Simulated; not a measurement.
All by the program, r2SCAN, independent particles, without spin-orbit coupling, without spin polarisation; meshes and broadenings differ.

Task: Order these by Drude plasma energy along the first axis, lowest first.
A. Zr (P6_3/mmc), 23.3 Å³ an atom
B. Na (Im-3m), 39.3 Å³ an atom
C. Nb3Sn (Pm-3n), 18.4 Å³ an atom
D. Al2Cu (I4/mcm), 15.0 Å³ an atom

Result: C (3.65 eV), A (3.99 eV), B (6.01 eV), D (8.56 eV).

For reference: Na, a metal, with a Drude term; Zr, a metal, with a Drude term, main peak of the conductivity above 1 eV at 2.24 eV; Al2Cu, a metal, with a Drude term, main peak of the conductivity above 1 eV at 2.24 eV; Nb3Sn, a metal, with a Drude term, main peak of the conductivity above 1 eV at 3.11 eV.

Measured cost of this study's runs, whether or not they are used above, on shared hosts:

| run | level | formula | atoms | k-mesh | cutoff | dense mesh | hardware | wall time |
| --- | --- | --- | --- | --- | --- | --- | --- | --- |
| SCF and bands | r2SCAN | Na | 1 | 8×8×8 | 500 eV | – | 4 threads of Intel Xeon at 2.50GHz (Skylake/Cascade Lake) | 2.2 s |
| SCF and optical response | r2SCAN | Na | 1 | 10×10×10 | 500 eV | 14×14×14 | 4 threads of Intel Xeon at 2.50GHz (Skylake/Cascade Lake) | 17 s |
| SCF and bands | PBE | Zr | 2 | 8×8×5 | 420 eV | – | 4 threads of Arm Neoverse V1 | 0.99 s |
| SCF and optical response | r2SCAN | Zr | 2 | 10×10×6 | 500 eV | 12×12×7 | 4 threads of Arm Neoverse V1 | 37 s |
| SCF and bands | PBE | Al2Cu | 6 | 6×6×6 | 420 eV | – | 4 threads of AMD EPYC 9R14 (Zen 4) | 1.8 s |
| SCF and optical response | r2SCAN | Al2Cu | 6 | 6×6×6 | 500 eV | 6×6×6 | 4 threads of AMD EPYC 9R14 (Zen 4) | 41 s |
| SCF and bands | r2SCAN | Nb3Sn | 8 | 5×5×5 | 500 eV | – | 4 threads of Intel Xeon at 2.50GHz (Skylake/Cascade Lake) | 16 s |
| SCF and optical response | r2SCAN | Nb3Sn | 8 | 5×5×5 | 500 eV | 6×6×6 | 4 threads of Intel Xeon at 2.50GHz (Skylake/Cascade Lake) | 3.5 min |
